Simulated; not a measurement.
**HfO2 (P2_1/c): V_O (site 1), q = +1**

How does the lattice of HfO2 (P2_1/c) respond to V_O (site 1) at charge +1, and which states lie at the filling edge? The model is a cell of 96 host atoms with 1 O taken out.

Main program and level: unnamed code; plane-wave PAW DFT, r2SCAN; relaxation and single points of a defect supercell at fixed charge in a uniform background.

## (1) Set-up

The cell holds 95 atoms: 32 Hf and 63 O. Cell: a = 10.229 Å, b = 10.363 Å, c = 10.593 Å, α = 90.0°, β = 99.5°, γ = 90.0°. It derives from HfO2 (space group P2_1/c). Nearest the centre at fractional (0.535, 0.583, 0.422): Hf73 at 2.04 Å, Hf2 at 2.05 Å, Hf87 at 2.14 Å, O90 at 2.53 Å, O22 at 2.57 Å, O92 at 2.79 Å, O81 at 2.79 Å, O11 at 2.83 Å. The cell carries charge +1.

The host's dielectric constants go in as inputs: principal values (4.69, 5.07, 5.10) for the electrons alone, principal values (14.94, 18.84, 20.97) with the ions, from a response run on this crystal (DFPT, PBEsol) at that run's own cell.

The cell's shortest repeat is 10.2 Å.

The run is spin-polarised, with the moment locked to 1 μB.

## (2) Relaxation, r2SCAN

Each atom starts 0.05 Å or so off its site in a random direction. Forces are taken at one point at (¼, ¼, ¼). The cell holds 1 electron fewer than the neutral one, with a uniform background that keeps it neutral on the whole. The electron count is odd, so at least one spin is unpaired; this run locks the moment at 1 μB.

File qp1_M1.relax/input.yaml:

```yaml
crystal:
  lattice:
    - [10.2294522, 0.0, 0.00878038]
    - [0.0, 10.36262891, 0.0]
    - [-1.75043947, 0.0, 10.44767384]
  atoms:
    - { symbol: Hf, position: [0.13808868, 0.22908634, 0.35413073] }
    - { symbol: Hf, position: [0.36191132, 0.47908634, 0.39586927] }
    - { symbol: Hf, position: [0.36191132, 0.27091366, 0.14586927] }
[... 1 atom line left out ...]
    - { symbol: O, position: [0.22399851, 0.37118579, 0.48921099] }
[... 2 atom lines left out ...]
    - { symbol: O, position: [0.22399851, 0.37881421, 0.23921099] }
[... 1 atom line left out ...]
    - { symbol: O, position: [0.46502867, 0.41673775, 0.07786842] }
    - { symbol: O, position: [0.46502867, 0.33326225, 0.32786842] }
[... 3 atom lines left out ...]
    - { symbol: Hf, position: [0.36191132, 0.27091366, 0.64586927] }
[... 6 atom lines left out ...]
    - { symbol: O, position: [0.46502867, 0.41673775, 0.57786842] }
[... 2 atom lines left out ...]
    - { symbol: Hf, position: [0.13808868, 0.72908634, 0.35413073] }
    - { symbol: Hf, position: [0.36191132, 0.97908634, 0.39586927] }
    - { symbol: Hf, position: [0.36191132, 0.77091366, 0.14586927] }
    - { symbol: Hf, position: [0.13808868, 0.52091366, 0.10413073] }
    - { symbol: O, position: [0.22399851, 0.87118579, 0.48921099] }
    - { symbol: O, position: [0.27600149, 0.62118579, 0.26078901] }
    - { symbol: O, position: [0.27600149, 0.62881421, 0.01078901] }
    - { symbol: O, position: [0.22399851, 0.87881421, 0.23921099] }
[... 1 atom line left out ...]
    - { symbol: O, position: [0.46502867, 0.91673775, 0.07786842] }
    - { symbol: O, position: [0.46502867, 0.83326225, 0.32786842] }
[... 3 atom lines left out ...]
    - { symbol: Hf, position: [0.36191132, 0.77091366, 0.64586927] }
    - { symbol: Hf, position: [0.13808868, 0.52091366, 0.60413073] }
[... 1 atom line left out ...]
    - { symbol: O, position: [0.27600149, 0.62118579, 0.76078901] }
    - { symbol: O, position: [0.27600149, 0.62881421, 0.51078901] }
[... 2 atom lines left out ...]
    - { symbol: O, position: [0.46502867, 0.91673775, 0.57786842] }
[... 2 atom lines left out ...]
    - { symbol: Hf, position: [0.63808868, 0.22908634, 0.35413073] }
    - { symbol: Hf, position: [0.86191132, 0.47908634, 0.39586927] }
[... 2 atom lines left out ...]
    - { symbol: O, position: [0.72399851, 0.37118579, 0.48921099] }
[... 2 atom lines left out ...]
    - { symbol: O, position: [0.72399851, 0.37881421, 0.23921099] }
[... 6 atom lines left out ...]
    - { symbol: Hf, position: [0.86191132, 0.27091366, 0.64586927] }
    - { symbol: Hf, position: [0.63808868, 0.02091366, 0.60413073] }
[... 3 atom lines left out ...]
    - { symbol: O, position: [0.72399851, 0.37881421, 0.73921099] }
    - { symbol: O, position: [0.53497133, 0.16673775, 0.67213158] }
    - { symbol: O, position: [0.96502867, 0.41673775, 0.57786842] }
[... 2 atom lines left out ...]
    - { symbol: Hf, position: [0.63808868, 0.72908634, 0.35413073] }
[... 2 atom lines left out ...]
    - { symbol: Hf, position: [0.63808868, 0.52091366, 0.10413073] }
    - { symbol: O, position: [0.72399851, 0.87118579, 0.48921099] }
    - { symbol: O, position: [0.77600149, 0.62118579, 0.26078901] }
[... 1 atom line left out ...]
    - { symbol: O, position: [0.72399851, 0.87881421, 0.23921099] }
    - { symbol: O, position: [0.53497133, 0.66673775, 0.17213158] }
[... 2 atom lines left out ...]
    - { symbol: Hf, position: [0.63808868, 0.72908634, 0.85413073] }
[... 1 atom line left out ...]
    - { symbol: Hf, position: [0.86191132, 0.77091366, 0.64586927] }
    - { symbol: Hf, position: [0.63808868, 0.52091366, 0.60413073] }
[... 1 atom line left out ...]
    - { symbol: O, position: [0.77600149, 0.62118579, 0.76078901] }
    - { symbol: O, position: [0.77600149, 0.62881421, 0.51078901] }
    - { symbol: O, position: [0.72399851, 0.87881421, 0.73921099] }
    - { symbol: O, position: [0.53497133, 0.66673775, 0.67213158] }
[... 2 atom lines left out ...]
    - { symbol: O, position: [0.53497133, 0.58326225, 0.92213158] }
  host:
    repeats: [2, 2, 2]
    atoms:
      - { symbol: Hf, position: [0.27617736, 0.45817268, 0.70826145] }
      - { symbol: Hf, position: [0.72382264, 0.95817268, 0.79173855] }
      # ... 10 more atoms of the perfect host
total_charge: 1
basis:
  ecutwfc: 500
  xc_grid: 2
hamiltonian:
  xc: r2scan
  pseudopotentials: { kind: paw, paw: { folder: soft_1 } }
kpoints:
  mp_grid: { grid: [1, 1, 1], shift: [0.25, 0.25, 0.25] }
magnetization:
  spin_polarized: true
  initial_magnetization: 1
  spin_locking: { lock_magnetization: hard }
scf:
  occupations: { method: fixed }
  max_iter: 80
output:
  forces: true
  charged_corrections:
    epsilon: [[5.04, 0.0, 0.14], [0.0, 5.07, 0.0], [0.14, 0.0, 4.75]]
    static_epsilon: [[20.65, 0.0, 1.35], [0.0, 18.84, 0.0], [1.35, 0.0, 15.26]]
    defect_position: [0.534971, 0.583262, 0.422132]
relax:
  f_tol: 0.02
  max_steps: 80
  random_displacement: { amplitude: 0.05, seed: 2974 }
checkpoint:
  write: "../qp1_M1.relax.run"
  compress: false
  write_wavefunctions: true
  write_every: 100000
```

On the command line:

```
dft run input.yaml --threads 10 --pin off --max-ram 37683MiB --backend cuda --events-out ev --progress --plain --runs-dir out
```

Numbers of over 12 decimals in the logs are rounded to 6 here.

Output:

```text
[... repeated set-up lines and file paths are left out, and long positions are rounded to six places ...]
Warning: This run holds its total moment fixed (magnetization.spin_locking.lock_magnetization: hard) and mixes its density by anderson or broyden (scf.mixing.algorithm, typed or taken by auto). [...]
Engine: dft, x86_64-unknown-linux-gnu
Pseudopotentials: kind: paw
Pseudopotential: Hf, paw, valence charge 26, recommended cutoff 500 eV (meta_gga), soft_1/Hf.paw
Pseudopotential: O, paw, valence charge 6, recommended cutoff 500 eV (meta_gga), soft_1/O.paw
Functional definition: r2SCAN
  parameter k0 = 0.174
  parameter k1 = 0.065
  parameter a1 = 4.9479
  exchange = r2scan_x(k0 = k0, k1 = k1, a1 = a1)
  correlation = r2scan_c
device memory: the entry about to start is reckoned to put 11.5 GiB on a device that reports 78.6 GiB free
GPU FFT provider: cuFFT
GPU libraries: cuBLAS 13.8.2, cuFFT 12.4.0, cuSOLVER 12.3.4
Crystal: 95 atoms, lattice volume = 1107.655 Å³
Basis set: ecut = 500 eV, 28081 PW (Γ), exchange–correlation on 150×160×160 points (8 copies of the dense FFT grid, shifted against one another)
Bands: 726, of which v1, the nominal top of the filled ones, is band 605 counted from 1 (604 counted from 0)
Symmetry: 1 space group operations
k-points: 1
Non-local potential: Hf, projectors of the file, l = 0: 3, l = 1: 2, l = 2: 2, l = 3: 3
Non-local potential: O, projectors of the file, l = 0: 2, l = 1: 2, l = 2: 1
PAW form: soft (Blöchl's): semilocal exchange-correlation on the pseudo side does not see the compensation charge
PAW frozen core: Hf, regenerated for the run's functional (the file was generated under x = pbe(κ = 0.804, μ = 0.219515), c = pbe(β = 0.066725))
PAW frozen core: O, regenerated for the run's functional (the file was generated under x = pbe(κ = 0.804, μ = 0.219515), c = pbe(β = 0.066725))
PAW one-centre angular grid: Hf, 974 points (default); XC on 224 Gauss nodes
PAW one-centre angular grid: O, 302 points (default); XC on 160 Gauss nodes
Initial density: superposition of atomic densities (chi_scale 0.1, normalization cell, long waves kept (reshape's long-wave potential 0.31 eV rms))
Starting moments: Σ|m| = 1 μB on 95 of 95 sites
Initial wavefunctions: pseudopotential atomic-orbital guess
GPU buffer pool allocated for 480000 grid points (all kernels)
GPU transforms: local potential: pruned to the plane-wave sphere, on 75×75×80; band sums: pruned to the plane-wave sphere, on 75×80×80
Functional: x = r2scan, c = r2scan; τ floored in thin density (d = 2e-4 eV/Å³)
SCF iter   1: F=—  HF=-539521.927767 eV  |F-HF|=—  |Δ(HF+E_count)|=         —  Δρ=4.65e-2 (↑4.58e-2 ↓4.65e-2)  dr2=7.57e1  dr2_τ=1.26e0  dr2_m=7.69e-2  M=1.000 μB ∫|m|=1.107 μB  β_m=1.20  ethr=3.10e-3  ⟨swp⟩=4.0  Hψ=3899  notcnv=0  defer=234
preconditioner: auto → Resta (q_TF=auto, 2.768 Å⁻¹)  ε∞=4.5  [insulator: Δε(μ)=1.095 eV  Ē_g=20.076 eV  n_scr=410 (ndim 8)  ℏωp=37.8 eV  f_vac=0.009  ε∞_Penn≈4.5]
spin=Collinear: Resta preconditioning applied to the charge; magnetization (m = ρ↑ − ρ↓) channel mixes plain (no charge-response kernel on spin).
SCF iter   2: F=—  HF=-539513.316003 eV  |F-HF|=—  |Δ(HF+E_count)|=    8.61e0  Δρ=3.15e-2 (↑3.12e-2 ↓3.15e-2)  dr2=3.60e1  dr2_τ=4.74e-1  dr2_m=2.55e-3  M=1.000 μB ∫|m|=1.238 μB  β_m=1.20  ethr=3.10e-3  ⟨swp⟩=2.5  Hψ=2610  notcnv=0  defer=234  κ⁻¹=1.0e0(r=1)
SCF iter   3: F=—  HF=-539509.898861 eV  |F-HF|=—  |Δ(HF+E_count)|=    3.42e0  Δρ=1.37e-2 (↑1.37e-2 ↓1.33e-2)  dr2=7.77e0  dr2_τ=1.44e-1  dr2_m=4.37e-3  M=1.000 μB ∫|m|=1.150 μB  β_m=1.20  ethr=2.97e-3  ⟨swp⟩=3.0  Hψ=2404  notcnv=0  defer=239  κ⁻¹=1.2e-1(r=2)
SCF iter   4: F=—  HF=-539509.033785 eV  |F-HF|=—  |Δ(HF+E_count)|=   8.65e-1  Δρ=4.97e-3 (↑4.86e-3 ↓4.97e-3)  dr2=9.75e-1  dr2_τ=1.15e-2  dr2_m=1.18e-3  M=1.000 μB ∫|m|=1.204 μB  β_m=1.20  ethr=6.42e-4  ⟨swp⟩=3.0  Hψ=2641  notcnv=0  defer=237  κ⁻¹=1.3e-2(r=3)
SCF iter   5: F=—  HF=-539509.391006 eV  |F-HF|=—  |Δ(HF+E_count)|=   3.57e-1  Δρ=3.96e-3 (↑3.96e-3 ↓3.38e-3)  dr2=3.60e-1  dr2_τ=1.03e-2  dr2_m=1.79e-3  M=1.000 μB ∫|m|=1.111 μB  β_m=1.20  ethr=8.06e-5  ⟨swp⟩=2.5  Hψ=2433  notcnv=0  defer=239  κ⁻¹=1.6e-3(r=4)
SCF iter   6: F=—  HF=-539509.499249 eV  |F-HF|=—  |Δ(HF+E_count)|=   1.08e-1  Δρ=1.27e-3 (↑7.97e-4 ↓1.27e-3)  dr2=4.01e-2  dr2_τ=9.02e-4  dr2_m=2.83e-3  M=1.000 μB ∫|m|=1.104 μB  β_m=1.20  ethr=2.98e-5  ⟨swp⟩=3.0  Hψ=2307  notcnv=0  defer=239  κ⁻¹=9.0e-4(r=5)
SCF iter   7: F=—  HF=-539509.472476 eV  |F-HF|=—  |Δ(HF+E_count)|=   2.68e-2  Δρ=5.31e-4 (↑5.31e-4 ↓5.14e-4)  dr2=9.02e-3  dr2_τ=2.50e-4  dr2_m=4.33e-5  M=1.000 μB ∫|m|=1.064 μB  β_m=1.20  ethr=3.32e-6  ⟨swp⟩=3.0  Hψ=2305  notcnv=0  defer=239  κ⁻¹=2.2e-4(r=6)
SCF iter   8: F=—  HF=-539509.488950 eV  |F-HF|=—  |Δ(HF+E_count)|=   1.65e-2  Δρ=3.57e-4 (↑3.13e-4 ↓3.57e-4)  dr2=3.09e-3  dr2_τ=9.84e-5  dr2_m=4.20e-5  M=1.000 μB ∫|m|=1.067 μB  β_m=1.20  ethr=7.46e-7  ⟨swp⟩=2.0  Hψ=2665  notcnv=0  defer=239  κ⁻¹=2.9e-5(r=7)
SCF iter   9: F=—  HF=-539509.498234 eV  |F-HF|=—  |Δ(HF+E_count)|=   9.28e-3  Δρ=2.66e-4 (↑2.66e-4 ↓2.08e-4)  dr2=1.29e-3  dr2_τ=5.30e-5  dr2_m=1.61e-5  M=1.000 μB ∫|m|=1.062 μB  β_m=1.20  ethr=2.56e-7  ⟨swp⟩=2.0  Hψ=2432  notcnv=0  defer=239  κ⁻¹=9.3e-6(r=8)
SCF iter  10: F=—  HF=-539509.499229 eV  |F-HF|=—  |Δ(HF+E_count)|=   9.94e-4  Δρ=1.51e-4 (↑1.51e-4 ↓1.35e-4)  dr2=4.54e-4  dr2_τ=1.03e-5  dr2_m=4.23e-6  M=1.000 μB ∫|m|=1.060 μB  β_m=1.20  ethr=1.07e-7  ⟨swp⟩=2.0  Hψ=2429  notcnv=0  defer=239  κ⁻¹=6.6e-6(r=8)
SCF iter  11: F=—  HF=-539509.499259 eV  |F-HF|=—  |Δ(HF+E_count)|=   3.07e-5  Δρ=5.29e-5 (↑5.29e-5 ↓5.18e-5)  dr2=6.78e-5  dr2_τ=1.15e-6  dr2_m=3.84e-7  M=1.000 μB ∫|m|=1.061 μB  β_m=1.20  ethr=3.76e-8  ⟨swp⟩=2.5  Hψ=2427  notcnv=0  defer=239  κ⁻¹=4.5e-6(r=8)
SCF iter  12: F=—  HF=-539509.499327 eV  |F-HF|=—  |Δ(HF+E_count)|=   6.78e-5  Δρ=1.69e-5 (↑1.61e-5 ↓1.69e-5)  dr2=7.61e-6  dr2_τ=2.03e-7  dr2_m=7.44e-8  M=1.000 μB ∫|m|=1.061 μB  β_m=1.20  ethr=8.27e-10  ⟨swp⟩=3.0  Hψ=4941  notcnv=0  κ⁻¹=1.3e-5(r=8)
SCF iter  13: F=—  HF=-539509.499346 eV  |F-HF|=—  |Δ(HF+E_count)|=   1.87e-5  Δρ=1.27e-5 (↑1.25e-5 ↓1.27e-5)  dr2=3.44e-6  dr2_τ=9.53e-8  dr2_m=3.04e-9  M=1.000 μB ∫|m|=1.061 μB  β_m=1.20  ethr=6.29e-10  ⟨swp⟩=3.5  Hψ=3878  notcnv=0  κ⁻¹=2.8e-6(r=8)
SCF iter  14: F=-539509.499359 eV  HF=-539509.499358 eV  |F-HF|=1.28e-6  |Δ(HF+E_count)|=   1.19e-5  Δρ=6.31e-6 (↑6.31e-6 ↓5.94e-6)  dr2=8.99e-7  dr2_τ=2.10e-8  dr2_m=8.60e-9  M=1.000 μB ∫|m|=1.061 μB  ethr=2.84e-10  ⟨swp⟩=3.5  Hψ=3900  notcnv=0
SCF 1 converged in 14 iterations: F = -539509.499359 eV  dr2 = 8.99e-7
[...]
SCF iter   2: F=—  HF=-539512.245635 eV  |F-HF|=—  |Δ(HF+E_count)|=   6.33e-4  Δρ=7.59e-5 (↑7.57e-5 ↓7.59e-5)  dr2=1.33e-4  dr2_τ=3.11e-6  dr2_m=4.09e-8  M=1.000 μB ∫|m|=1.054 μB  β_m=1.20  ethr=2.34e-8  ⟨swp⟩=2.0  Hψ=2824  notcnv=0  defer=237  κ⁻¹=1.0e0(r=1)
SCF iter   3: F=—  HF=-539512.252277 eV  |F-HF|=—  |Δ(HF+E_count)|=   6.64e-3  Δρ=4.31e-5 (↑4.31e-5 ↓4.31e-5)  dr2=4.27e-5  dr2_τ=9.47e-7  dr2_m=1.72e-8  M=1.000 μB ∫|m|=1.054 μB  β_m=1.20  ethr=1.10e-8  ⟨swp⟩=2.0  Hψ=1840  notcnv=0  defer=235  κ⁻¹=1.8e-2(r=2)
SCF iter   4: F=—  HF=-539512.252284 eV  |F-HF|=—  |Δ(HF+E_count)|=   7.35e-6  Δρ=1.63e-5 (↑1.63e-5 ↓1.54e-5)  dr2=6.95e-6  dr2_τ=1.08e-7  dr2_m=8.52e-9  M=1.000 μB ∫|m|=1.054 μB  β_m=1.20  ethr=3.53e-9  ⟨swp⟩=2.0  Hψ=2425  notcnv=0  defer=235  κ⁻¹=5.1e-4(r=3)
SCF iter   5: F=—  HF=-539512.252286 eV  |F-HF|=—  |Δ(HF+E_count)|=   1.97e-6  Δρ=7.88e-6 (↑6.68e-6 ↓7.88e-6)  dr2=1.77e-6  dr2_τ=2.17e-8  dr2_m=1.23e-8  M=1.000 μB ∫|m|=1.054 μB  β_m=1.20  ethr=5.75e-10  ⟨swp⟩=2.0  Hψ=2417  notcnv=0  defer=235  κ⁻¹=2.3e-4(r=4)
SCF iter   6: F=—  HF=-539512.252286 eV  |F-HF|=—  |Δ(HF+E_count)|=   1.23e-7  Δρ=2.65e-6 (↑2.52e-6 ↓2.65e-6)  dr2=2.06e-7  dr2_τ=3.17e-9  dr2_m=1.41e-9  M=1.000 μB ∫|m|=1.054 μB  β_m=1.20  ethr=1.46e-10  ⟨swp⟩=2.0  Hψ=2425  notcnv=0  defer=235  κ⁻¹=8.9e-5(r=5)
SCF iter   7: F=-539512.252286 eV  HF=-539512.252286 eV  |F-HF|=6.11e-8  |Δ(HF+E_count)|=   5.09e-8  Δρ=1.91e-6 (↑1.91e-6 ↓1.90e-6)  dr2=6.44e-8  dr2_τ=1.33e-9  dr2_m=1.39e-10  M=1.000 μB ∫|m|=1.054 μB  ethr=8.27e-12  ⟨swp⟩=3.5  Hψ=4479  notcnv=0
SCF 6 converged in 7 iterations: F = -539512.252286 eV  dr2 = 6.44e-8
relax step   6: F+E_penalty+E_count = -539512.25228613 eV  Δ(F+E_penalty+E_count) = -2.511e-4 eV  max|allowed force component| = 4.350e-3 eV/Å  Δτ_max = 0.0096 Å  (7 SCF iters, accepted)
NSCF: frozen V_eff on 1 k-points
the band table was solved once a step of the walk had ended and its energy, with any forces and stress, was formed, with the checks that follow a solve (6104 applications of the Hamiltonian). They found nothing against the state; [...]
iter 1 solved again at ethr=5.33e-12 eV; its pass at ethr=3.10e-3 eV (dr2=6.45e-8 eV) is discarded
SCF iter   1: F=—  HF=-539512.252286 eV  |F-HF|=—  |Δ(HF+E_count)|=         —  Δρ=1.91e-6 (↑1.91e-6 ↓1.89e-6)  dr2=6.44e-8  dr2_τ=1.33e-9  dr2_m=1.39e-10  M=1.000 μB ∫|m|=1.054 μB  β_m=1.20  ethr=5.33e-12  ⟨swp⟩=2.0  Hψ=5237  notcnv=0
SCF iter   2: F=-539512.252286 eV  HF=-539512.252286 eV  |F-HF|=3.42e-8  |Δ(HF+E_count)|=   3.28e-8  Δρ=1.50e-6 (↑1.49e-6 ↓1.50e-6)  dr2=4.25e-8  dr2_τ=7.38e-10  dr2_m=3.93e-12  M=1.000 μB ∫|m|=1.054 μB  ethr=5.33e-12  ⟨swp⟩=3.0  Hψ=3752  notcnv=0
SCF 7 converged in 2 iterations: F = -539512.252286 eV  dr2 = 4.25e-8
NSCF: frozen V_eff on 1 k-points
the band table was solved once a step of the walk had ended and its energy, with any forces and stress, was formed, with the checks that follow a solve (4524 applications of the Hamiltonian). They found nothing against the state; [...]
SCF converged after 2 iterations
Stability not checked: this state was not tested for a lower state beside it, because the mixer in use, unlike msr1, does not test its closes by its own steps (another_mixer; see scf.mixing.algorithm and scf.lower_state_search)
Magnetization: 1.0000 μB (605.0000 up, 604.0000 down)
Absolute magnetization: 1.0528 μB (∫|ρ↑−ρ↓|, with the PAW one-centre terms)
Spin contamination: 0.0016 ħ² per cell (⟨S²⟩ above its minimum at these occupations)
Per-site moments (μB) at R_I (Å): [(0.000282809, 0.836024), (0.051556, 0.837056), (0.000365352, 0.839689), [... 92 left out ...]
Free energy (F): -539512.252286 eV
Harris-Foulkes:  -539512.252286 eV  (|F-HF|=3.42e-8)
Internal energy: -539512.252286 eV  (E = F + TS)
E sigma→0 (E₀):  -539512.252286 eV
Fermi energy:    15.015653 (↑ 15.015653, ↓ 12.427135) eV
--- Per-component energies (eV) ---
  E_band       = -2373.261966
  E_kinetic    = 23666.756921
  E_local      = -237453.076377  (includes V_loc(G=0)·N_el)
  E_nonlocal   = 5215.102816
  E_hartree    = 112891.540184
  E_xc         = -12547.933848
  E_vxc        = -15426.406388  (∫ρ·V_xc dr)
  E_paw        = -257531.705563  (= ΣΔE_a)
  E_vpaw       = -5011.901981  (= ΣTr[D̂ρ^β])
  E_aug_tail   = 0.019846  (compensation charges beyond the density's cutoff)
  E_vtau       = 853.164016  (kinetic-family band-sum trace: ∫τ·v_τ [+ j·A + Jᵃ·Aᵃ] dr)
  E_ewald      = -173761.233705
  E_core_change = 8.277441  (= ΣΔE_core)
  E_smearing   = -0.000000  (= −TS)
  E_closure    = 0.000000  (closes the sum)
  E_deformation_potential = 22.100536  (in the stress; not in F)
  Σ components = -539512.252286   (vs F -539512.252286, Δ=0.00e0)
--- Forces (eV/Å), atoms counted from 1 ---
  atom   1  Hf     0.00100750     0.00226965     0.00125762
  atom   2  Hf     0.00236413    -0.00085235     0.00203606
  [... 8 atoms left out ...]
  atom  11  O      0.00131484    -0.00309979    -0.00155387
  [... 10 atoms left out ...]
  atom  22  O     -0.00117467    -0.00147746     0.00174768
  [... 7 atoms left out ...]
  atom  30  O     -0.00074415     0.00146055    -0.00117947
  [... 4 atoms left out ...]
  atom  35  O     -0.00115164     0.00235649    -0.00120694
  [... 37 atoms left out ...]
  atom  73  Hf     0.00153701    -0.00119367     0.00331455
  [... 7 atoms left out ...]
  atom  81  O      0.00000747     0.00237643    -0.00399763
  [... 5 atoms left out ...]
  atom  87  Hf    -0.00386249     0.00284172    -0.00404546
  [... 2 atoms left out ...]
  atom  90  O      0.00433945     0.00104045    -0.00073324
  [... 1 atom left out ...]
  atom  92  O     -0.00121068     0.00150096     0.00338834
  [... 3 atoms left out ...]
  max |Σ_I F_I| component: 1.54e-3 eV/Å
--- Charged-cell corrections in eV (Makov–Payne, q = +1.000 e, ε = [[20.650, 0.000, 1.350], [0.000, 18.840, 0.000], [1.350, 0.000, 15.260]]) ---
  F (periodic)     = -539512.252286  (uncorrected; the corrections below are reported, never added to it)
  E_corr1          = +0.108513  (monopole, q²α_M/2ε̄L, of the cell on which ε is isotropic)
  F Makov-Payne    = -539512.143773  (F + E_corr1; no measured alignment; for a localised charge, not one spread in a band: unchecked)
  no potential alignment in this run, which stands beside a crystal: run the host's input off dft write-host-input, and read the two finished runs by dft place-levels (neither reads a slab, a wire or a sheet, whose cell leaves a vacuum)
--- Band table (eV) ---
  k-point 0 ↑: bands = ["-49.6276", "-49.5409", "-49.5042", "-49.4875", [... 718 left out ...] "21.7342", "21.7663", "21.7806", "21.8029"]
  k-point 0 ↓: bands = ["-49.5878", "-49.5023", "-49.4862", "-49.4787", [... 718 left out ...] "21.7456", "21.7756", "21.7879", "21.8130"]
--- Relaxed structure (6 steps of the walk, 6 accepted, 0 SCFs on fresh bases) ---
  F+E_penalty+E_count = -539512.25228613 eV   max|allowed force component| = 4.350e-3 eV/Å
  atoms:
    - { symbol: Hf, position: [0.137262, 0.226804, 0.353439] }
    - { symbol: Hf, position: [0.353554, 0.475339, 0.394557] }
    [... 8 atoms left out ...]
    - { symbol: O, position: [0.468048, 0.341269, 0.325552] }
    [... 10 atoms left out ...]
    - { symbol: O, position: [0.465443, 0.419773, 0.571536] }
    [... 7 atoms left out ...]
    - { symbol: O, position: [0.276209, 0.619509, 0.262246] }
    [... 4 atoms left out ...]
    - { symbol: O, position: [0.465296, 0.827120, 0.333585] }
    [... 37 atoms left out ...]
    - { symbol: Hf, position: [0.643231, 0.735763, 0.351067] }
    [... 7 atoms left out ...]
    - { symbol: O, position: [0.532243, 0.657582, 0.182583] }
    [... 5 atoms left out ...]
    - { symbol: Hf, position: [0.640725, 0.516379, 0.609908] }
    [... 2 atoms left out ...]
    - { symbol: O, position: [0.759367, 0.629088, 0.505978] }
    [... 1 atom left out ...]
    - { symbol: O, position: [0.535249, 0.665468, 0.668345] }
    [... 3 atoms left out ...]
```

The job ended after 20 s (1 × NVIDIA H100 80GB HBM3 with 10 threads of AMD EPYC 7R13 (Zen 3), shared host; peak memory 4.3 GiB).

(Part 1 of 2 ends here.)

[Logs are printed without paths, hosts, clocks, repeated set-up lines and the standing remarks that a program may print on its own settings, such as how far it seeks lower states.]

[Hosts, paths, dates, database ids (printed as entryN), source tags and the programs' standing remarks are cut or masked in the printed files.]

[A defect's name tells the site on which it was built; relaxed atoms can leave that site.]

[For some hosts the program warned that the k-mesh of the response run may be too coarse for force constants and the static dielectric constant; such warnings are not shown here.]
